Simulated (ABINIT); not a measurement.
An input for ABINIT 10.8.3.22 (patched build) (Li3OBr (Pm-3m)):

```
acell 3*1.0 Angstrom
rprim 
  3.948643000000 0.000000000000 0.000000000000
  0.000000000000 3.948643000000 0.000000000000
  0.000000000000 0.000000000000 3.948643000000
ntypat 3
znucl 3 35 8
natom 5
typat 1 1 1 2 3
xred 
  0.500000000000 0.000000000000 0.000000000000
  0.000000000000 0.000000000000 0.500000000000
  0.000000000000 0.500000000000 0.000000000000
  0.500000000000 0.500000000000 0.500000000000
  0.000000000000 0.000000000000 0.000000000000
pp_dirpath "pseudos"
pseudos "Li.upf, Br.upf, O.upf"
ecut 36
ngkpt 2 2 2
nshiftk 1
shiftk 0 0 0
kptopt 1
chksymbreak 0
istwfk *1
occopt 1
irdwfk 1
optdriver 3
nband 194
ecuteps 5.3
inclvkb 2
awtr 1
symchi 1
gwcalctyp 1
nfreqre 0
nfreqim 8
gwrpacorr 1
indata_prefix "in"
outdata_prefix "out"
tmpdata_prefix "tmp"
```

```sh
abinit run.abi > log
```

Q: How long will it take on 1 MPI rank of AMD EPYC 9R45, shared host, and how much memory?

It took 16 s; on shared hardware allow 7.8 s to 31 s. Peak host memory was 0.38 GiB.

[Paths, hosts, dates, memory and timing lines, banners, echoed tables and standing remarks are left out of the program output.]

[Logs are printed without paths, hosts, clocks, repeated set-up lines and the standing remarks that a program may print on its own settings, such as how far it seeks lower states.]

[Runs of the session that timed out or met a known fault of the program may be left out.]

[Hosts, paths, dates, database ids (printed as entryN), source tags and the programs' standing remarks are cut or masked in the printed files.]

[G0W0 gaps are taken among the corrected bands and points alone; a level outside them can change the order at an edge.]

[Where the unnamed code stands beside ABINIT at settings called matched, ABINIT's density can come from a denser mesh and the files from another edition; pairs whose starting gaps differed by over 0.03 eV were left out, so agreement reads better than it is.]
